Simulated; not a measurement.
## Optical spectrum of ZnO (zincite), level by level

Aim: to see which settings the spectrum of ZnO (zincite) depends on, and what each costs.

Program: an electronic-structure code. Level of theory: DFT, PBE, plane-wave PAW, default files, scalar-relativistic, independent-particle optical response without local fields. Results are calculated unless marked as measured.

In doubt: masses and optical values from hybrid runs of this build are listed as unsure, which bears on optical spectra.

## Step 1: Set-up

The structure is hexagonal, space group P6_3mc (No. 186). Conventional cell: a = 3.249 Å, b = 3.249 Å, c = 5.206 Å, α = 90.00°, β = 90.00°, γ = 120.00°. Nearest to Zn lie 4 O at 1.97 to 1.98 Å. Nearest to O lie 4 Zn at 1.97 to 1.98 Å. Farther neighbours and most contacts between anions are not listed.

## Step 2: Spectrum

The spectrum is a sum over vertical transitions between filled and empty bands at the fixed density, so many empty bands are needed.

input.yaml

```yaml
crystal:
  lattice:
    - [3.249308, 0.0, 0.0]
    - [-1.624654, 2.8139832727, 0.0]
    - [0.0, 0.0, 5.205709]
  atoms:
    - { symbol: Zn, position: [0.6666666667, 0.3333333333, 0.0] }
    - { symbol: Zn, position: [0.3333333333, 0.6666666667, 0.5] }
    - { symbol: O, position: [0.3333333333, 0.6666666667, 0.87901] }
    - { symbol: O, position: [0.6666666667, 0.3333333333, 0.37901] }
kpoints:
  mp_grid: { grid: [8, 8, 5] }
scf:
  occupations: { method: fixed }
hamiltonian:
  xc: pbe
  pseudopotentials: { kind: paw }
output:
  optics:
    e_range: [0, 20]
    de: 0.05
    sigma: 0.1
    nscf_kmesh: { grid: [12, 12, 6] }
    bands: { spectra_wanted_up_to: 20 }
```

Command:

```bash
dft run input.yaml --threads 4 --pin off --max-ram 8192MiB --backend cpu --events-out ev --progress --plain --runs-dir out
```

Numbers of over 12 decimals in the logs are rounded to 6 here.

The program printed:

```text
[...]
Crystal: 4 atoms, lattice volume = 47.598 Å³
Basis set: ecut = 420 eV, 941 PW (Γ)
Bands: 22, of which v1, the nominal top of the filled ones, is band 18 counted from 1 (17 counted from 0)
[...]
Space group: P63mc (ITA 186), of the structure as read, at distance tolerance 3.6e-5 Å
k-points: 30 of 320 (time reversal used)
[...]
preconditioner: auto → Resta (q_TF=auto, 2.604 Å⁻¹)  ε∞=7.5  [insulator: Δε(μ)=0.806 eV  Ē_g=12.692 eV  n_scr=22 (ndim 8)  ℏωp=32.3 eV  f_vac=0.035  ε∞_Penn≈7.5]
[...]
SCF 1 converged in 9 iterations: F = -7773.666217 eV  dr2 = 4.67e-12
[...]
SCF converged after 9 iterations
Free energy (F): -7773.666217 eV
[...]
Fermi energy:    7.222036 eV
[...]
(head of the table of spectra)
# eps_inf(xx yy zz) = 5.194736 5.194736 5.220991
# eps_inf_bands = all
# eps_inf_summed_bands(xx yy zz) = 5.067819 5.067819 5.094301
# eps_inf_completed(xx yy zz) = 5.194736 5.194736 5.220991
# k_sum = mesh_cells
# eps2_relative_error = 0.0003
# eps_inf_relative_error = 0.0037
# f_sum_n_eff(xx yy zz) = 14.767101 14.767101 14.773036 of n_electrons = 36.000000
# f_sum_n_eff_momentum_only(xx yy zz) = 12.517970 12.517970 12.474616
# n_bands = 44
# n_bands_set_by = photon_energy
# valid_up_to_ev = 31.873452
# evaluated_top_ev = 55.200000
# all_electron_strengths = true
# band_completion = completed
# lanczos_steps = 8
# wanted_up_to_ev = 20.000000
# change_inside_cells = 0.0007 (estimated)
```

Run time: 42 s. Hardware: 4 threads of Arm Neoverse V2, shared host; peak memory 0.96 GiB; 2.7 min of CPU time.

This step gave:

```
electronic dielectric constant ε∞, mean over x, y and z (by symmetry where fewer were run)                                                          : 5.203
absorption onset, first axis (α over 10⁴ cm⁻¹, or the direct gap if that lies higher)                                                               : 0.8340 eV
main peak of Im epsilon, first axis                                                                                                                 : 10.18 eV
photocurrent from vertical transitions in a film 500 nm thick on a perfect mirror (two passes), AM1.5G, no front reflection, all carriers collected : 52.60 mA/cm²
least direct gap on the mesh                                                                                                                        : 0.8044 eV
bands summed                                                                                                                                        : 44
spectra valid up to                                                                                                                                 : 31.87 eV
program's estimate of the k-sum error in Im epsilon                                                                                                 : 0.03 %
electrons in the f-sum                                                                                                                              : 14.77
```

The Im ε has structure finer than the step of the table below, so its rows give means over 0.5 eV, whole bins alone (the curve runs from 0 to 20 eV). Peaks (eV: height): E ∥ x or y 6.60: 2.92, 10.20: 5.14, 11.95: 4.25, 12.60: 4.52; E ∥ z 6.65: 3.38, 9.00: 3.09, 10.80: 5.17, 12.05: 5.21.

The Im ε by photon energy; means over each step:

```tsv
photon energy (eV)	E ∥ x or y	E ∥ z
0.5	0.0128	0.00160
1.0	1.17	0.944
1.5	1.65	1.72
2.0	1.58	1.73
2.5	1.48	1.65
3.0	1.40	1.58
3.5	1.36	1.52
4.0	1.36	1.50
4.5	1.41	1.51
5.0	1.51	1.57
5.5	1.70	1.71
6.0	2.11	2.01
6.5	2.70	2.88
7.0	2.65	3.00
7.5	2.47	2.53
8.0	2.19	2.34
8.5	2.14	2.48
9.0	2.52	3.01
9.5	3.19	2.70
10.0	4.59	2.45
10.5	4.81	3.54
11.0	4.43	3.92
11.5	3.31	3.14
12.0	3.82	4.73
12.5	3.74	4.79
13.0	3.40	4.29
13.5	3.42	3.89
14.0	3.35	3.68
14.5	2.53	2.09
15.0	1.72	1.47
15.5	1.29	1.12
16.0	1.25	1.29
16.5	1.06	1.25
17.0	0.978	1.10
17.5	0.991	0.991
18.0	0.963	0.963
18.5	0.945	0.979
19.0	0.657	0.674
19.5	0.517	0.499
```

## Step 3: Base functional on a coarse mesh, 8×8×5

A hybrid is affordable only on a coarse mesh and without interpolation, so the base functional is run as a yardstick in that way too.

input.yaml, the sections that differ from step 2:

```yaml
kpoints:
  mp_grid: { grid: [6, 6, 3] }
scf:
  occupations: { method: fixed }
  n_extra_bands: 16
output:
  optics:
    e_range: [0, 15]
    de: 0.05
    sigma: 0.2
    nscf_kmesh: { grid: [8, 8, 5] }
    kdotp_interpolation: "off"
    bands: scf
# crystal, hamiltonian: as in step 2
```

The program printed:

```text
[...]
Crystal: 4 atoms, lattice volume = 47.598 Å³
Basis set: ecut = 420 eV, 941 PW (Γ)
Bands: 34, of which v1, the nominal top of the filled ones, is band 18 counted from 1 (17 counted from 0)
[...]
k-points: 14 of 108 (time reversal used)
[...]
SCF 1 converged in 9 iterations: F = -7773.663216 eV  dr2 = 5.74e-12
[...]
SCF converged after 9 iterations
Free energy (F): -7773.663216 eV
[...]
Fermi energy:    7.224540 eV
[...]
(head of the table of spectra)
# eps_inf(xx yy zz) = 6.141083 6.141083 5.876558
# eps_inf_bands = summed_by_request
# eps_inf_summed_bands(xx yy zz) = 6.141083 6.141083 5.876558
# k_sum = mesh_points (output.optics.kdotp_interpolation: off)
# eps_inf_relative_error = 0.2737
# f_sum_n_eff(xx yy zz) = 11.788533 11.788533 11.645052 of n_electrons = 36.000000
# f_sum_n_eff_momentum_only(xx yy zz) = 10.575296 10.575296 10.448246
# n_bands = 34
# valid_up_to_ev = 22.581358
# evaluated_top_ev = 45.050000
# all_electron_strengths = true
```

Wall time 2.3 s (4 threads); peak memory 0.31 GiB; 7.6 s of CPU time.

Read-outs, printed or worked out from the files:

| Item | Value |
| --- | --- |
| electronic dielectric constant ε∞, mean over x, y and z (by symmetry where fewer were run) | 6.053 |
| least direct gap on the mesh | 0.8033 eV |
| bands summed | 34 |
| spectra valid up to | 22.58 eV |
| electrons in the f-sum | 11.79 |

The sum runs over mesh points 0.28 Å⁻¹ apart with no interpolation, so peaks are partly noise of the mesh and static values carry its error.

The runs together, line E ∥ x or y. Im ε, E ∥ x or y against photon energy; read off at these points:

```tsv
photon energy (eV)	base run	base functional on a coarse mesh, 8×8×5
0.0	0	0
0.8	0.378	5.56
1.0	1.36	2.11
2.0	1.58	1.92
3.0	1.40	0.524
4.0	1.36	1.93
5.0	1.51	1.99
6.0	2.12	1.24
6.6	2.92	2.87
7.0	2.61	2.63
8.0	2.19	2.15
9.0	2.48	2.62
10.0	4.64	4.71
10.2	5.14	5.18
11.0	4.32	4.15
12.0	4.14	3.67
12.6	4.52	4.24
13.0	3.45	3.50
13.7	3.59	3.28
14.0	3.33	3.37
15.0	1.72	1.56
16.0	1.27	-
17.0	0.974	-
18.0	0.958	-
19.0	0.640	-
20.0	0.521	-
```

ε∞ goes from 5.20 to 6.05 and the least direct gap hardly moves (0.8044 to 0.8033 eV), in 5.4 % of the base run's time. The lines are 0.2 eV wide here and 0.1 eV there, which moves peaks by itself. This run lacks the estimate for the higher bands; the summed bands alone gave 5.08 in the other.

## Step 4: Hybrid HSE06

With a share of exact exchange the empty bands move up; the electron-hole attraction is still left out at this level.

This step: DFT, HSE06, plane-wave PAW, default files, scalar-relativistic, independent-particle optical response without local fields.

input.yaml: that of step 3 with these lines changed.

```diff
@@ -16,3 +16,3 @@
 hamiltonian:
-  xc: pbe
+  xc: hse06
   pseudopotentials: { kind: paw }
@@ -23,4 +23,3 @@
     sigma: 0.2
-    nscf_kmesh: { grid: [8, 8, 5] }
-    kdotp_interpolation: "off"
+    nscf_kmesh: { grid: [9, 9, 5] }
     bands: scf
```

The program printed:

```text
[...]
Crystal: 4 atoms, lattice volume = 47.598 Å³
Basis set: ecut = 420 eV, 941 PW (Γ)
Bands: 34, of which v1, the nominal top of the filled ones, is band 18 counted from 1 (17 counted from 0)
[...]
k-points: 14 of 108 (time reversal used)
[...]
SCF 4 converged in 4 iterations: F = -7773.413004 eV  dr2 = 6.14e-13
[...]
Free energy (F): -7773.413004 eV
[...]
Fermi energy:    5.934521 eV
[...]
(head of the table of spectra)
# eps_inf(xx yy zz) = 3.294458 3.294458 3.322226
# eps_inf_bands = summed_by_request
# eps_inf_summed_bands(xx yy zz) = 3.294458 3.294458 3.322226
# k_sum = mesh_points (a hybrid's exchange is known at the k-points alone)
# f_sum_n_eff(xx yy zz) = 12.982733 12.982733 12.838095 of n_electrons = 36.000000
# f_sum_n_eff_momentum_only(xx yy zz) = 9.087406 9.087406 8.998912
# n_bands = 34
# valid_up_to_ev = 19.924138
# evaluated_top_ev = 48.600000
# all_electron_strengths = true
```

Run time: 17 min. Hardware: 4 threads; peak memory 1.1 GiB; 67 min of CPU time.

This step gave:

| Item | Value |
| --- | --- |
| electronic dielectric constant ε∞, mean over x, y and z (by symmetry where fewer were run) | 3.304 |
| least direct gap on the mesh | 2.523 eV |
| spectra valid up to | 19.92 eV |
| electrons in the f-sum | 12.98 |

The sum runs over mesh points 0.25 Å⁻¹ apart with no interpolation, so peaks are partly noise of the mesh and static values carry its error.

The Im ε, E ∥ x or y has structure finer than the step of the table below, so its rows give means over 0.5 eV, whole bins alone (the curve runs from 0 to 15 eV). Peaks (eV: height): yardstick 0.80: 5.56, 1.80: 2.93, 2.50: 2.96, 6.80: 3.36, 7.50: 2.84, 10.25: 5.22, 12.60: 4.24; hybrid HSE06 4.00: 1.92, 8.25: 3.38, 9.60: 2.65, 10.65: 2.28, 12.40: 4.62, 13.25: 4.02, 14.85: 4.38.

The runs together, line E ∥ x or y. Table of Im ε, E ∥ x or y by photon energy; means over each step:

```tsv
photon energy (eV)	yardstick	hybrid HSE06
0.5	1.40	0
1.0	2.54	0
1.5	0.937	0
2.0	1.83	0.0140
2.5	2.01	0.459
3.0	0.698	0.310
3.5	1.62	0.966
4.0	1.79	1.32
4.5	0.575	0.443
5.0	1.95	1.18
5.5	2.14	1.30
6.0	1.43	0.317
6.5	2.86	1.63
7.0	2.67	1.37
7.5	2.59	0.894
8.0	2.07	2.15
8.5	2.19	2.42
9.0	2.65	1.97
9.5	2.97	2.50
10.0	4.71	1.86
10.5	4.81	2.00
11.0	4.26	1.75
11.5	3.70	2.55
12.0	3.47	2.90
12.5	3.78	4.33
13.0	3.58	3.44
13.5	3.32	3.37
14.0	3.28	3.13
14.5	2.59	3.57
```

Against “base functional on a coarse mesh, 8×8×5”: ε∞ goes from 6.05 to 3.30 and the least direct gap goes from 0.803 to 2.52 eV, at 453 times that run's time.

## Step 5: Functional r2SCAN

Against step 2, at the same geometry, the functional and the cutoff change.

One rung up from the GGA: a meta-GGA.

This step: DFT, r2SCAN, plane-wave PAW, default files, scalar-relativistic, independent-particle optical response without local fields.

input.yaml: that of step 4 with these lines changed.

```diff
@@ -11,8 +11,7 @@
 kpoints:
-  mp_grid: { grid: [6, 6, 3] }
+  mp_grid: { grid: [8, 8, 5] }
 scf:
   occupations: { method: fixed }
-  n_extra_bands: 16
 hamiltonian:
-  xc: hse06
+  xc: r2scan
   pseudopotentials: { kind: paw }
@@ -20,6 +19,6 @@
   optics:
-    e_range: [0, 15]
+    e_range: [0, 20]
     de: 0.05
-    sigma: 0.2
-    nscf_kmesh: { grid: [9, 9, 5] }
-    bands: scf
+    sigma: 0.1
+    nscf_kmesh: { grid: [12, 12, 6] }
+    bands: { spectra_wanted_up_to: 20 }
```

Total energies of two functionals don't compare. The cutoff isn't typed and follows the default for these files.

The program printed:

```text
[...]
Crystal: 4 atoms, lattice volume = 47.598 Å³
Basis set: ecut = 500 eV, 1213 PW (Γ), exchange–correlation on 96×96×160 points (64 copies of the dense FFT grid, shifted against one another)
Bands: 22, of which v1, the nominal top of the filled ones, is band 18 counted from 1 (17 counted from 0)
[...]
k-points: 30 of 320 (time reversal used)
[...]
SCF 1 converged in 11 iterations: F = -7789.850384 eV  dr2 = 3.92e-12
[...]
SCF converged after 11 iterations
Free energy (F): -7789.850384 eV
[...]
Fermi energy:    6.847003 eV
[...]
(head of the table of spectra)
# eps_inf(xx yy zz) = 4.370997 4.370997 4.402556
# eps_inf_bands = all
# eps_inf_summed_bands(xx yy zz) = 4.247681 4.247681 4.279493
# eps_inf_completed(xx yy zz) = 4.370997 4.370997 4.402556
# k_sum = mesh_cells
# eps2_relative_error = 0.0008
# eps_inf_relative_error = 0.0038
# f_sum_n_eff(xx yy zz) = 15.201889 15.201889 15.210807 of n_electrons = 36.000000
# f_sum_n_eff_momentum_only(xx yy zz) = 11.895088 11.895088 11.855374
# n_bands = 44
# n_bands_set_by = photon_energy
# valid_up_to_ev = 33.286987
# evaluated_top_ev = 57.650000
# all_electron_strengths = true
# band_completion = completed
# lanczos_steps = 8
# wanted_up_to_ev = 20.000000
# change_inside_cells = 0.0006 (estimated)
```

It took 39 s on 4 threads; peak memory 1.1 GiB; 2.6 min of CPU time.

Read-outs, printed or worked out from the files:

```
electronic dielectric constant ε∞, mean over x, y and z (by symmetry where fewer were run)                                                          : 4.382
absorption onset, first axis (α over 10⁴ cm⁻¹, or the direct gap if that lies higher)                                                               : 1.255 eV
main peak of Im epsilon, first axis                                                                                                                 : 10.97 eV
photocurrent from vertical transitions in a film 500 nm thick on a perfect mirror (two passes), AM1.5G, no front reflection, all carriers collected : 36.87 mA/cm²
least direct gap on the mesh                                                                                                                        : 1.235 eV
bands summed                                                                                                                                        : 44
spectra valid up to                                                                                                                                 : 33.29 eV
program's estimate of the k-sum error in Im epsilon                                                                                                 : 0.08 %
electrons in the f-sum                                                                                                                              : 15.20
```

The Im ε, E ∥ x or y has structure finer than the step of the table below, so its rows give means over 0.5 eV, whole bins alone (the curve runs from 0 to 20 eV). Peaks (eV: height): base run 6.60: 2.92, 10.20: 5.14, 11.95: 4.25, 12.60: 4.52; functional r2SCAN 7.20: 2.68, 10.95: 4.80, 12.70: 4.24, 13.35: 4.02, 14.55: 3.47.

The runs together, line E ∥ x or y. Table of Im ε, E ∥ x or y by photon energy; means over each step:

```tsv
photon energy (eV)	base run	functional r2SCAN
0.5	0.0128	0
1.0	1.17	0.0388
1.5	1.65	0.985
2.0	1.58	1.28
2.5	1.48	1.26
3.0	1.40	1.21
3.5	1.36	1.18
4.0	1.36	1.16
4.5	1.41	1.18
5.0	1.51	1.22
5.5	1.70	1.31
6.0	2.11	1.47
6.5	2.70	1.79
7.0	2.65	2.37
7.5	2.47	2.51
8.0	2.19	2.39
8.5	2.14	2.14
9.0	2.52	2.06
9.5	3.19	2.34
10.0	4.59	2.60
10.5	4.81	3.73
11.0	4.43	4.42
11.5	3.31	4.36
12.0	3.82	3.29
12.5	3.74	3.39
13.0	3.40	3.16
13.5	3.42	3.53
14.0	3.35	3.03
14.5	2.53	3.29
15.0	1.72	3.05
15.5	1.29	2.07
16.0	1.25	1.48
16.5	1.06	1.23
17.0	0.978	1.13
17.5	0.991	1.01
18.0	0.963	0.951
18.5	0.945	0.993
19.0	0.657	0.913
19.5	0.517	0.875
```

ε∞ goes from 5.20 to 4.38, the least direct gap goes from 0.804 to 1.23 eV, the onset goes from 0.834 to 1.26 eV and the main peak goes from 10.2 to 11.0 eV, at about the same cost.

## Step 6: Functional LDA

The cell stays as it is, so only the potential changes with the functional.

This step: DFT, LDA, plane-wave PAW, default files, scalar-relativistic, independent-particle optical response without local fields.

input.yaml: that of step 5 with these lines changed.

```diff
@@ -15,3 +15,3 @@
 hamiltonian:
-  xc: r2scan
+  xc: lda
   pseudopotentials: { kind: paw }
```

The program printed:

```text
[...]
Crystal: 4 atoms, lattice volume = 47.598 Å³
Basis set: ecut = 420 eV, 941 PW (Γ)
Bands: 22, of which v1, the nominal top of the filled ones, is band 18 counted from 1 (17 counted from 0)
[...]
k-points: 30 of 320 (time reversal used)
[...]
SCF 1 converged in 10 iterations: F = -7603.885380 eV  dr2 = 3.04e-12
[...]
SCF converged after 10 iterations
Free energy (F): -7603.885380 eV
[...]
Fermi energy:    6.767618 eV
[...]
(head of the table of spectra)
# eps_inf(xx yy zz) = 5.426563 5.426563 5.437571
# eps_inf_bands = all
# eps_inf_summed_bands(xx yy zz) = 5.299091 5.299091 5.310389
# eps_inf_completed(xx yy zz) = 5.426563 5.426563 5.437571
# k_sum = mesh_cells
# eps2_relative_error = 0.0003
# eps_inf_relative_error = 0.0037
# f_sum_n_eff(xx yy zz) = 14.797437 14.797437 14.807485 of n_electrons = 36.000000
# f_sum_n_eff_momentum_only(xx yy zz) = 12.600806 12.600806 12.559399
# n_bands = 44
# n_bands_set_by = photon_energy
# valid_up_to_ev = 31.653729
# evaluated_top_ev = 54.700000
# all_electron_strengths = true
# band_completion = completed
# lanczos_steps = 8
# wanted_up_to_ev = 20.000000
# change_inside_cells = 0.0007 (estimated)
```

Run time: 43 s. Hardware: 4 threads; peak memory 0.96 GiB; 2.8 min of CPU time.

This step gave:

* electronic dielectric constant ε∞, mean over x, y and z (by symmetry where fewer were run): 5.430
* absorption onset, first axis (α over 10⁴ cm⁻¹, or the direct gap if that lies higher): 0.7679 eV
* main peak of Im epsilon, first axis: 10.02 eV
* photocurrent from vertical transitions in a film 500 nm thick on a perfect mirror (two passes), AM1.5G, no front reflection, all carriers collected: 56.13 mA/cm²
* least direct gap on the mesh: 0.7351 eV
* spectra valid up to: 31.65 eV
* program's estimate of the k-sum error in Im epsilon: 0.03 %
* electrons in the f-sum: 14.80

(Continued in part 2 of 2.)

[Logs are printed without paths, hosts, clocks, repeated set-up lines and the standing remarks that a program may print on its own settings, such as how far it seeks lower states.]

[Hosts, paths, dates, database ids (printed as entryN), source tags and the programs' standing remarks are cut or masked in the printed files.]
